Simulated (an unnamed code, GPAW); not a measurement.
## Dielectric function and optical constants of YFeS3 (model structure)

Aim: the dielectric function of YFeS3 (model structure), and the optical constants that follow from it. The cell was made here by substitution or stacking, whether or not such a phase is known. It was built so: All La replaced by Y and O replaced by S in the Pm-3m structure of LaFeO3. The cell is first relaxed with the unnamed code.

Program: GPAW 26.7.0. Level of theory: DFT, RPBE, plane-wave PAW (GPAW data sets), scalar-relativistic, RPA, optical limit. Results are calculated unless marked as measured.

**1. Starting point**

Symmetry: Pm-3m, No. 221, cubic system. Conventional cell: a = 4.542 Å, b = 4.542 Å, c = 4.542 Å, α = 90.00°, β = 90.00°, γ = 90.00°. Nearest to Y lie 12 S at 3.21 Å. Nearest to Fe lie 6 S at 2.27 Å. Nearest to S lie 2 Fe at 2.27 Å and 4 Y at 3.21 Å. All La replaced by Y and O replaced by S in the Pm-3m structure of LaFeO3. Farther neighbours and most contacts between anions are not listed.

**2. Relaxation**

The structure was built or cut out here, so it is relaxed before any spectrum is computed.

This step: DFT, RPBE, plane-wave PAW, default files, scalar-relativistic, relaxation (unnamed code).

Contents of input.yaml:

```yaml
crystal:
  lattice:
    - [4.54195531, 0.0, 0.0]
    - [0.0, 4.54195531, 0.0]
    - [0.0, 0.0, 4.54195531]
  atoms:
    - { symbol: "Y", position: [0.0, 0.0, 0.0] }
    - { symbol: Fe, position: [0.5, 0.5, 0.5], spin: 3.0 }
    - { symbol: S, position: [0.5, 0.0, 0.5] }
    - { symbol: S, position: [0.0, 0.5, 0.5] }
    - { symbol: S, position: [0.5, 0.5, 0.0] }
magnetization:
  spin_polarized: true
kpoints:
  mp_grid: { grid: [5, 5, 5] }
scf:
  occupations: { method: fermi_dirac, width: 0.05 }
hamiltonian:
  xc: rpbe
output:
  forces: true
  stress: true
relax:
  f_tol: 0.02
  max_steps: 50
  cell: {}
```

Command:

```sh
$ dft run input.yaml --threads 1 --pin off --max-ram 4096MiB --backend cpu --events-out ev --progress --plain --runs-dir out
```

Numbers of over 12 decimals in the logs are rounded to 6 here.

What it wrote:

```text
Engine: dft, aarch64-unknown-linux-gnu
Pseudopotentials: kind: paw
Pseudopotential: Y, paw, valence charge 11, recommended cutoff 420 eV (normal), Y.paw
Pseudopotential: Fe, paw, valence charge 16, recommended cutoff 420 eV (normal), Fe.paw
Pseudopotential: S, paw, valence charge 6, recommended cutoff 420 eV (normal), S.paw
Functional definition: RPBE
  parameter kappa = 0.804
  parameter beta = 0.066725
  exchange = rpbe_x(kappa = kappa, mu = beta*pi^2/3)
  correlation = pbe_c(beta = beta)
Crystal: 5 atoms, lattice volume = 93.698 Å³
Basis set: ecut = 420 eV, 1839 PW (Γ), exchange–correlation on 64×64×64 points (8 copies of the dense FFT grid, shifted against one another)
Bands: 29, of which v1, the nominal top of the filled ones, is band 23 counted from 1 (22 counted from 0)
Symmetry: 48 space group operations
Space group: Pm-3m (ITA 221), of the structure as read, at distance tolerance 4.5e-5 Å
Magnetic group: BNS 221.92 (UNI 1594), of the structure as read, at distance tolerance 4.5e-5 Å
k-points: 10 of 125
Non-local potential: Y, projectors of the file, l = 0: 3, l = 1: 2, l = 2: 2, l = 3: 1
Non-local potential: Fe, projectors of the file, l = 0: 3, l = 1: 2, l = 2: 3, l = 3: 1
Non-local potential: S, projectors of the file, l = 0: 2, l = 1: 2, l = 2: 2
PAW form: soft (Blöchl's): semilocal exchange-correlation on the pseudo side does not see the compensation charge
PAW frozen core: Y, regenerated for the run's functional, and the local potential with it (the file was generated under x = pbe(κ = 0.804, μ = 0.219515), c = pbe(β = 0.066725))
PAW frozen core: Fe, regenerated for the run's functional, and the local potential with it (the file was generated under x = pbe(κ = 0.804, μ = 0.219515), c = pbe(β = 0.066725))
PAW frozen core: S, regenerated for the run's functional, and the local potential with it (the file was generated under x = pbe(κ = 0.804, μ = 0.219515), c = pbe(β = 0.066725))
PAW one-centre angular grid: Y, 590 points (default); XC on 64 Gauss nodes
PAW one-centre angular grid: Fe, 590 points (default); XC on 64 Gauss nodes
PAW one-centre angular grid: S, 110 points (default); XC on 64 Gauss nodes
Initial density: superposition of atomic densities (chi_scale 0.1, normalization cell, long waves kept (reshape's long-wave potential 0.00 eV rms))
Starting moments: Σ|m| = 3 μB on 1 of 5 sites
Initial wavefunctions: pseudopotential atomic-orbital guess
Functional: x = rpbe, c = pbe(β = 0.066725)
iter 1 solved again at ethr=3.07e-3 eV; its pass at ethr=3.10e-3 eV (dr2=1.38e0 eV) is discarded
SCF iter   1: F=—  HF=-11060.753875 eV  |F-HF|=—  |Δ(HF+E_count)|=         —  Δρ=2.88e-2 (↑1.56e-2 ↓2.88e-2)  dr2=1.38e0  dr2_m=1.23e-1  M=3.298 μB ∫|m|=3.336 μB  β_m=0.30  ethr=3.07e-3  ⟨swp⟩=1.0  Hψ=3095  notcnv=0
Mixer restart at iter 1: flushing history
preconditioner: auto → Kerker (q_TF=auto, 2.414 Å⁻¹)  [metal: Δε(μ)=0.051 eV  Ē_g=7.044 eV  σ=0.050 eV  W_gap=0.24  n_scr=26 (ndim 8)  ℏωp=20.7 eV  f_vac=0.000  D(μ)=3.43/eV (n_scr^D=26)]
spin=Collinear: Kerker preconditioning applied to the charge; magnetization (m = ρ↑ − ρ↓) channel mixes plain (no charge-response kernel on spin).
SCF iter   2: F=—  HF=-11060.339810 eV  |F-HF|=—  |Δ(HF+E_count)|=   4.14e-1  Δρ=1.33e-2 (↑1.33e-2 ↓1.31e-2)  dr2=2.41e-1  dr2_m=7.55e-2  M=3.300 μB ∫|m|=3.349 μB  β_m=0.41  ethr=3.06e-3  ⟨swp⟩=2.0  Hψ=838  notcnv=0  defer=1
SCF iter   3: F=—  HF=-11060.550837 eV  |F-HF|=—  |Δ(HF+E_count)|=         —  Δρ=9.40e-3 (↑7.19e-3 ↓9.40e-3)  dr2=7.96e-2  dr2_m=3.19e-2  M=3.002 μB ∫|m|=3.130 μB  β_m=0.41  ethr=5.36e-4  ⟨swp⟩=2.8  Hψ=1194  notcnv=0  defer=8
Mixer restart at iter 3: flushing history
SCF iter   4: F=—  HF=-11060.717922 eV  |F-HF|=—  |Δ(HF+E_count)|=   1.67e-1  Δρ=1.39e-2 (↑9.41e-3 ↓1.39e-2)  dr2=8.08e-2  dr2_m=1.02e-1  M=2.771 μB ∫|m|=2.963 μB  β_m=0.70  ethr=1.77e-4  ⟨swp⟩=2.1  Hψ=872  notcnv=0  defer=8
SCF iter   5: F=—  HF=-11060.883711 eV  |F-HF|=—  |Δ(HF+E_count)|=   1.66e-1  Δρ=1.39e-2 (↑1.07e-2 ↓1.39e-2)  dr2=6.67e-2  dr2_m=1.23e-1  M=2.558 μB ∫|m|=2.808 μB  β_m=0.56  ethr=1.77e-4  ⟨swp⟩=2.1  Hψ=937  notcnv=0  defer=9
SCF iter   6: F=—  HF=-11060.883734 eV  |F-HF|=—  |Δ(HF+E_count)|=   2.26e-5  Δρ=1.01e-2 (↑4.79e-3 ↓1.01e-2)  dr2=5.36e-2  dr2_m=4.19e-2  M=2.485 μB ∫|m|=2.744 μB  β_m=0.45  ethr=1.48e-4  ⟨swp⟩=2.3  Hψ=1019  notcnv=0  defer=9
SCF iter   7: F=—  HF=-11060.931249 eV  |F-HF|=—  |Δ(HF+E_count)|=   4.75e-2  Δρ=5.00e-3 (↑5.00e-3 ↓3.36e-3)  dr2=5.84e-3  dr2_m=1.34e-2  M=2.335 μB ∫|m|=2.628 μB  β_m=0.62  ethr=1.19e-4  ⟨swp⟩=2.2  Hψ=1034  notcnv=0  defer=9
SCF iter   8: F=—  HF=-11060.928474 eV  |F-HF|=—  |Δ(HF+E_count)|=   2.77e-3  Δρ=4.51e-3 (↑8.42e-4 ↓4.51e-3)  dr2=1.89e-2  dr2_m=4.57e-3  M=2.213 μB ∫|m|=2.523 μB  β_m=0.83  ethr=1.30e-5  ⟨swp⟩=2.1  Hψ=1250  notcnv=0  defer=10
SCF iter   9: F=—  HF=-11060.933949 eV  |F-HF|=—  |Δ(HF+E_count)|=   5.47e-3  Δρ=9.70e-4 (↑9.70e-4 ↓5.41e-4)  dr2=1.69e-4  dr2_m=4.73e-4  M=2.235 μB ∫|m|=2.543 μB  β_m=0.83  ethr=1.30e-5  ⟨swp⟩=2.0  Hψ=1005  notcnv=0  defer=10
SCF iter  10: F=—  HF=-11060.934050 eV  |F-HF|=—  |Δ(HF+E_count)|=   1.01e-4  Δρ=3.73e-4 (↑3.73e-4 ↓3.00e-4)  dr2=1.08e-5  dr2_m=9.55e-5  M=2.233 μB ∫|m|=2.539 μB  β_m=0.91  ethr=3.76e-7  ⟨swp⟩=2.0  Hψ=1055  notcnv=0  defer=10
SCF iter  11: F=—  HF=-11060.934144 eV  |F-HF|=—  |Δ(HF+E_count)|=   9.40e-5  Δρ=7.85e-5 (↑7.85e-5 ↓6.08e-5)  dr2=1.19e-5  dr2_m=1.19e-6  M=2.230 μB ∫|m|=2.535 μB  β_m=0.96  ethr=2.39e-8  ⟨swp⟩=2.0  Hψ=1038  notcnv=0  defer=10
SCF iter  12: F=—  HF=-11060.934145 eV  |F-HF|=—  |Δ(HF+E_count)|=   1.33e-6  Δρ=2.43e-5 (↑8.79e-6 ↓2.43e-5)  dr2=1.62e-7  dr2_m=1.30e-7  M=2.229 μB ∫|m|=2.534 μB  β_m=0.98  ethr=2.39e-8  ⟨swp⟩=2.0  Hψ=778  notcnv=0  defer=10
SCF iter  13: F=—  HF=-11060.934145 eV  |F-HF|=—  |Δ(HF+E_count)|=   2.08e-7  Δρ=4.16e-5 (↑1.41e-5 ↓4.16e-5)  dr2=9.27e-7  dr2_m=6.02e-7  M=2.229 μB ∫|m|=2.533 μB  β_m=0.98  ethr=3.60e-10  ⟨swp⟩=2.3  Hψ=1104  notcnv=0  defer=10
SCF iter  14: F=—  HF=-11060.934145 eV  |F-HF|=—  |Δ(HF+E_count)|=   1.32e-7  Δρ=2.31e-6 (↑8.71e-7 ↓2.31e-6)  dr2=3.85e-9  dr2_m=1.38e-9  M=2.229 μB ∫|m|=2.534 μB  β_m=0.99  ethr=3.60e-10  ⟨swp⟩=2.0  Hψ=1022  notcnv=0  defer=10
SCF iter  15: F=-11060.934145 eV  HF=-11060.934145 eV  |F-HF|=5.72e-9  |Δ(HF+E_count)|=   5.02e-9  Δρ=1.72e-6 (↑8.45e-7 ↓1.72e-6)  dr2=6.21e-9  dr2_m=1.97e-10  M=2.229 μB ∫|m|=2.534 μB  ethr=8.55e-12  ⟨swp⟩=1.0  Hψ=1694  notcnv=0
SCF 1 converged in 15 iterations: F = -11060.934145 eV  dr2 = 6.21e-9
[...]
SCF iter   3: F=—  HF=-11060.936775 eV  |F-HF|=—  |Δ(HF+E_count)|=   2.58e-5  Δρ=1.34e-4 (↑1.15e-4 ↓1.34e-4)  dr2=3.74e-6  dr2_m=1.28e-5  M=2.262 μB ∫|m|=2.569 μB  β_m=0.71  ethr=8.65e-8  ⟨swp⟩=2.0  Hψ=1025  notcnv=0
SCF iter   4: F=—  HF=-11060.936803 eV  |F-HF|=—  |Δ(HF+E_count)|=   2.80e-5  Δρ=1.37e-4 (↑1.03e-4 ↓1.37e-4)  dr2=3.99e-6  dr2_m=1.23e-5  M=2.264 μB ∫|m|=2.571 μB  β_m=0.42  ethr=8.30e-9  ⟨swp⟩=2.0  Hψ=1033  notcnv=0
SCF iter   5: F=—  HF=-11060.936818 eV  |F-HF|=—  |Δ(HF+E_count)|=   1.50e-5  Δρ=1.08e-4 (↑1.08e-4 ↓1.06e-4)  dr2=1.22e-6  dr2_m=9.81e-6  M=2.266 μB ∫|m|=2.573 μB  β_m=0.33  ethr=8.30e-9  ⟨swp⟩=2.0  Hψ=935  notcnv=0
SCF iter   6: F=—  HF=-11060.936824 eV  |F-HF|=—  |Δ(HF+E_count)|=   5.73e-6  Δρ=3.95e-5 (↑3.67e-5 ↓3.95e-5)  dr2=6.50e-7  dr2_m=1.04e-6  M=2.268 μB ∫|m|=2.575 μB  β_m=0.77  ethr=2.70e-9  ⟨swp⟩=2.1  Hψ=1064  notcnv=0
SCF iter   7: F=—  HF=-11060.936830 eV  |F-HF|=—  |Δ(HF+E_count)|=   6.38e-6  Δρ=1.17e-5 (↑1.17e-5 ↓9.86e-6)  dr2=3.06e-7  dr2_m=4.05e-8  M=2.272 μB ∫|m|=2.578 μB  β_m=0.89  ethr=1.44e-9  ⟨swp⟩=2.9  Hψ=1190  notcnv=0
SCF iter   8: F=—  HF=-11060.936830 eV  |F-HF|=—  |Δ(HF+E_count)|=   1.67e-7  Δρ=1.14e-5 (↑1.75e-6 ↓1.14e-5)  dr2=1.47e-7  dr2_m=2.77e-8  M=2.272 μB ∫|m|=2.579 μB  β_m=0.94  ethr=6.81e-10  ⟨swp⟩=2.0  Hψ=701  notcnv=0
SCF iter   9: F=-11060.936831 eV  HF=-11060.936831 eV  |F-HF|=6.68e-8  |Δ(HF+E_count)|=   3.73e-7  Δρ=7.27e-6 (↑1.16e-6 ↓7.27e-6)  dr2=7.22e-8  dr2_m=9.47e-9  M=2.272 μB ∫|m|=2.578 μB  ethr=3.28e-10  ⟨swp⟩=2.2  Hψ=2174  notcnv=0
SCF 3 converged in 9 iterations: F = -11060.936831 eV  dr2 = 7.22e-8
relax step   3: F+E_penalty+E_count = -11060.93683079 eV  Δ(F+E_penalty+E_count) = -2.010e-4 eV  max|allowed force component| = 5.576e-29 eV/Å  Δτ_max = 0.0000 Å  P = +0.014 GPa  Ω = 94.713 Å³  energy of the carried Pulay correction = -1.180e-4 eV  (9 SCF iters, dr2 threshold 1.55e-7 eV, accepted)
Initial wavefunctions: pseudopotential atomic-orbital guess (no wavefunctions were taken with the density)
iter 1 solved again at ethr=1.29e-7 eV; its pass at ethr=3.10e-3 eV (dr2=5.80e-5 eV) is discarded
SCF iter   1: F=—  HF=-11060.936858 eV  |F-HF|=—  |Δ(HF+E_count)|=         —  Δρ=5.09e-5 (↑5.09e-5 ↓3.81e-5)  dr2=1.83e-7  dr2_m=3.94e-8  M=2.271 μB ∫|m|=2.578 μB  β_m=0.65  ethr=1.29e-7  ⟨swp⟩=3.0  Hψ=3982  notcnv=0
preconditioner: auto → Kerker (q_TF=auto, 2.147 Å⁻¹)  [metal: Δε(μ)=0.175 eV  Ē_g=6.983 eV  σ=0.050 eV  W_gap=0.49  n_scr=18 (ndim 8)  ℏωp=20.5 eV  f_vac=0.000  D(μ)=3.60/eV (n_scr^D=26)]
spin=Collinear: Kerker preconditioning applied to the charge; magnetization (m = ρ↑ − ρ↓) channel mixes plain (no charge-response kernel on spin).
SCF iter   2: F=—  HF=-11060.936945 eV  |F-HF|=—  |Δ(HF+E_count)|=   8.66e-5  Δρ=1.85e-5 (↑1.85e-5 ↓1.37e-5)  dr2=3.75e-8  dr2_m=7.17e-9  M=2.272 μB ∫|m|=2.578 μB  β_m=0.65  ethr=4.06e-10  ⟨swp⟩=2.0  Hψ=946  notcnv=0
SCF iter   3: F=—  HF=-11060.936958 eV  |F-HF|=—  |Δ(HF+E_count)|=   1.26e-5  Δρ=3.07e-6 (↑1.57e-6 ↓3.07e-6)  dr2=1.08e-8  dr2_m=8.19e-10  M=2.272 μB ∫|m|=2.578 μB  β_m=0.57  ethr=8.33e-11  ⟨swp⟩=2.2  Hψ=926  notcnv=0
SCF iter   4: F=—  HF=-11060.936958 eV  |F-HF|=—  |Δ(HF+E_count)|=   2.38e-8  Δρ=2.44e-6 (↑1.71e-6 ↓2.44e-6)  dr2=8.08e-10  dr2_m=3.53e-9  M=2.272 μB ∫|m|=2.578 μB  β_m=0.78  ethr=2.39e-11  ⟨swp⟩=2.0  Hψ=1020  notcnv=0
SCF iter   5: F=—  HF=-11060.936955 eV  |F-HF|=—  |Δ(HF+E_count)|=   2.91e-6  Δρ=2.56e-6 (↑1.70e-6 ↓2.56e-6)  dr2=1.30e-9  dr2_m=3.81e-9  M=2.272 μB ∫|m|=2.578 μB  β_m=0.78  ethr=1.80e-12  ⟨swp⟩=2.1  Hψ=1001  notcnv=0
SCF iter   6: F=—  HF=-11060.936955 eV  |F-HF|=—  |Δ(HF+E_count)|=   4.07e-9  Δρ=2.70e-6 (↑2.70e-6 ↓1.19e-6)  dr2=3.14e-9  dr2_m=2.36e-9  M=2.272 μB ∫|m|=2.578 μB  β_m=0.76  ethr=1.80e-12  ⟨swp⟩=3.0  Hψ=1239  notcnv=0
SCF iter   7: F=—  HF=-11060.936955 eV  |F-HF|=—  |Δ(HF+E_count)|=   1.65e-8  Δρ=1.70e-6 (↑1.70e-6 ↓1.54e-6)  dr2=6.32e-9  dr2_m=2.72e-11  M=2.272 μB ∫|m|=2.578 μB  β_m=0.88  ethr=1.80e-12  ⟨swp⟩=2.8  Hψ=1194  notcnv=0
SCF iter   8: F=—  HF=-11060.936955 eV  |F-HF|=—  |Δ(HF+E_count)|=   2.37e-8  Δρ=4.42e-7 (↑8.46e-8 ↓4.42e-7)  dr2=2.56e-10  dr2_m=3.52e-11  M=2.272 μB ∫|m|=2.578 μB  β_m=0.94  ethr=1.80e-12  ⟨swp⟩=3.0  Hψ=1188  notcnv=0
SCF iter   9: F=—  HF=-11060.936955 eV  |F-HF|=—  |Δ(HF+E_count)|=  4.31e-10  Δρ=2.18e-7 (↑6.64e-8 ↓2.18e-7)  dr2=2.99e-11  dr2_m=1.62e-11  M=2.272 μB ∫|m|=2.578 μB  β_m=0.97  ethr=1.00e-12  ⟨swp⟩=2.0  Hψ=833  notcnv=0
SCF iter  10: F=-11060.936955 eV  HF=-11060.936955 eV  |F-HF|=3.64e-12  |Δ(HF+E_count)|=  7.46e-11  Δρ=2.87e-8 (↑1.35e-8 ↓2.87e-8)  dr2=1.89e-13  dr2_m=2.44e-13  M=2.272 μB ∫|m|=2.578 μB  ethr=1.00e-12  ⟨swp⟩=3.0  Hψ=2053  notcnv=0
SCF 4 converged in 10 iterations: F = -11060.936955 eV  dr2 = 1.89e-13
relax step   4: F+E_penalty+E_count = -11060.93695469 eV  Δ(F+E_penalty+E_count) = -1.239e-4 eV  max|allowed force component| = 2.364e-29 eV/Å  Δτ_max = 0.0000 Å  P = +0.014 GPa  Ω = 94.713 Å³  stress off target by 1.38e-2 GPa  SCF on the basis re-selected at this cell (its energy is not comparable with the rows above)  (10 SCF iters)
basis re-selected at this cell: Δ(F+E_penalty+E_count) = -1.239e-4 eV, ΔP = -0.001 GPa vs the last step (what re-selecting the basis moved, of the pressure what is left beyond the Pulay correction that the steps carried, after the strain that the cell walked since its last selection, with what the two solves' SCF thresholds leave and, on support functions, any second-order correction that the steps lacked; it is no m [...]
SCF converged after 10 iterations
Magnetization: 2.2717 μB (23.6359 up, 21.3641 down)
Absolute magnetization: 2.5767 μB (∫|ρ↑−ρ↓|, with the PAW one-centre terms)
Spin contamination: 0.0843 ħ² per cell (⟨S²⟩ above its minimum at these occupations)
Per-site moments (μB) at R_I (Å): [(0.020236, 1.329574), (2.061158, 0.940151), (0.010903, 0.940151), (0.010903, 0.940151), (0.010903, 0.940151)]
Free energy (F): -11060.936955 eV
Harris-Foulkes:  -11060.936955 eV  (|F-HF|=3.64e-12)
Internal energy: -11060.904894 eV  (E = F + TS)
E sigma→0 (E₀):  -11060.920925 eV
Entropy (-TS):   -0.032060 eV (-6.412 meV/atom)
Fermi energy:    10.312870 eV
--- Per-component energies (eV) ---
  E_band       = -420.203443
  E_kinetic    = 972.334595
  E_local      = -4270.072014  (includes V_loc(G=0)·N_el)
  E_nonlocal   = 352.267782
  E_hartree    = 1751.185856
  E_xc         = -583.501559
  E_vxc        = -612.834036  (∫ρ·V_xc dr)
  E_paw        = -6013.129558  (= ΣΔE_a)
  E_vpaw       = -364.272348  (= ΣTr[D̂ρ^β])
  E_aug_tail   = 0.000877  (compensation charges beyond the density's cutoff)
  E_ewald      = -3269.761137
  E_core_change = -0.229736  (= ΣΔE_core)
  E_smearing   = -0.032060  (= −TS)
  E_closure    = 0.000000  (closes the sum)
  Σ components = -11060.936955   (vs F -11060.936955, Δ=0.00e0)
--- Forces (eV/Å), atoms counted from 1 ---
  atom   1  Y     -0.00000000     0.00000000    -0.00000000
  atom   2  Fe     0.00000000    -0.00000000     0.00000000
  atom   3  S      0.00000000     0.00000000     0.00000000
  atom   4  S      0.00000000    -0.00000000    -0.00000000
  atom   5  S     -0.00000000     0.00000000     0.00000000
  max |Σ_I F_I| component: 2.91e-29 eV/Å
--- Stress (GPa, compression-positive) ---
        0.013822      -0.000000      -0.000000
       -0.000000       0.013822      -0.000000
       -0.000000      -0.000000       0.013822
  P = ⅓ Tr σ = 0.0138 GPa (0.138 kbar)
--- Relaxed structure (3 steps of the walk, 3 accepted, 1 SCFs on fresh bases) ---
  F+E_penalty+E_count = -11060.93695469 eV   max|allowed force component| = 2.364e-29 eV/Å   (the final SCF, on the basis selected at the relaxed cell)
  cell:  # Å, volume = 94.7133 Å³
    - [4.558307, 0, 0]
    - [0, 4.558307, 0]
    - [0, 0, 4.558307]
  atoms:
    - { symbol: Y, position: [0, 0, 0] }
    - { symbol: Fe, position: [0.5, 0.5, 0.5] }
    - { symbol: S, position: [0.5, 0, 0.5] }
    - { symbol: S, position: [0, 0.5, 0.5] }
    - { symbol: S, position: [0.5, 0.5, 0] }
```

Elapsed: 17 s, on 1 thread of Arm Neoverse V2, shared host; peak memory 0.39 GiB.

Step by step:

```csv
step,energy less that of the first step (eV),largest force component (eV/Å),pressure (GPa),volume (Å³)
1,0.0000,0.0000,0.89,93.70
2,-0.0025,0.0000,0.25,94.43
3,-0.0027,0.0000,0.01,94.71
4*,-0.0028,0.0000,0.01,94.71
```

Relaxation steps marked * repeat the geometry before them on a plane-wave basis chosen anew for their cell, so energy and pressure can jump there.

Forces are held to the 48 operations that the run works with; a distortion that breaks them can't arise in this run.

```csv
"conventional cell, symmetrised",before,after,change
a (Å),4.542,4.558,+0.4 %
b (Å),4.542,4.558,+0.4 %
c (Å),4.542,4.558,+0.4 %
volume (Å³/atom),18.74,18.94,+1.1 %
```

The relaxed structure:

```xyz
5
Lattice="4.5583 0.0000 0.0000 0.0000 4.5583 0.0000 0.0000 0.0000 4.5583" Properties=species:S:1:pos:R:3 pbc="T T T"
Y     0.0000    0.0000    0.0000
Fe    2.2792    2.2792    2.2792
S     2.2792    0.0000    2.2792
S     0.0000    2.2792    2.2792
S     2.2792    2.2792    0.0000
```

The relaxation ends with a pressure of 0.01 GPa.

[end of part 1 of 3]

[Machine, clock and banner lines and Python warnings are left out of the logs.]

[Logs are printed without paths, hosts, clocks, repeated set-up lines and the standing remarks that a program may print on its own settings, such as how far it seeks lower states.]

[Hosts, paths, dates, database ids (printed as entryN), source tags and the programs' standing remarks are cut or masked in the printed files.]
